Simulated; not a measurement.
Below: the Im polarisability per area against photon energy of Te2Mo (model structure).

Level of theory: DFT, PBE, plane-wave PAW, default files, scalar-relativistic, independent-particle optical response without local fields. Run with response mesh 18×18×1, line width 0.15 eV, cutoff 230 eV, fixed occupations, geometry relaxed. Values taken over the cell's volume include its vacuum. The program's warnings: cutoff below recommended and structure snapped to symmetry. Excitons and phonon-assisted transitions are missing, and so are local fields; PBE gaps are as a rule too small, which pulls the onset down and the polarisability up.

The Im polarisability per area, E ∥ x or y has structure finer than the step of the table below, so its rows give means over 0.5 eV, whole bins alone (the curve runs from 0 to 15 eV). Peaks (eV: height): 1.75: 17.1, 2.85: 15.7, 4.90: 9.72, 8.40: 5.01.

Table of Im polarisability per area, E ∥ x or y by photon energy; means over each step:

```tsv
photon energy (eV)	Im polarisability per area, E ∥ x or y (Å)
0.5	5.5e-4
1.0	2.05
1.5	8.81
2.0	10.4
2.5	10.2
3.0	14.1
3.5	11.0
4.0	7.08
4.5	7.76
5.0	7.41
5.5	2.26
6.0	1.80
6.5	1.62
7.0	1.50
7.5	2.03
8.0	2.99
8.5	4.49
9.0	3.11
9.5	2.40
10.0	1.77
10.5	1.35
11.0	1.37
11.5	0.957
12.0	1.05
12.5	0.978
13.0	0.787
13.5	0.717
14.0	0.567
14.5	0.519
```

Question: Describe the result.

Light drives vertical transitions, so the absorption sets in only above the least direct gap, 1.07 eV, apart from the broadening. The most distinct maxima of the Im polarisability per area, E ∥ x or y lie at 1.75, 2.85, 4.90 and 8.40 eV, the highest at 1.75 eV. It passes 3 % of its top at 0.95 eV.

The run (SCF and optical response, PBE, Te2Mo, 3 atoms, k-mesh 7×7×1, cutoff 230 eV, dense mesh 18×18×1) took 20 s on 4 threads of Arm Neoverse V2, shared host.

[Logs are printed without paths, hosts, clocks, repeated set-up lines and the standing remarks that a program may print on its own settings, such as how far it seeks lower states.]

[Hosts, paths, dates, database ids (printed as entryN), source tags and the programs' standing remarks are cut or masked in the printed files.]
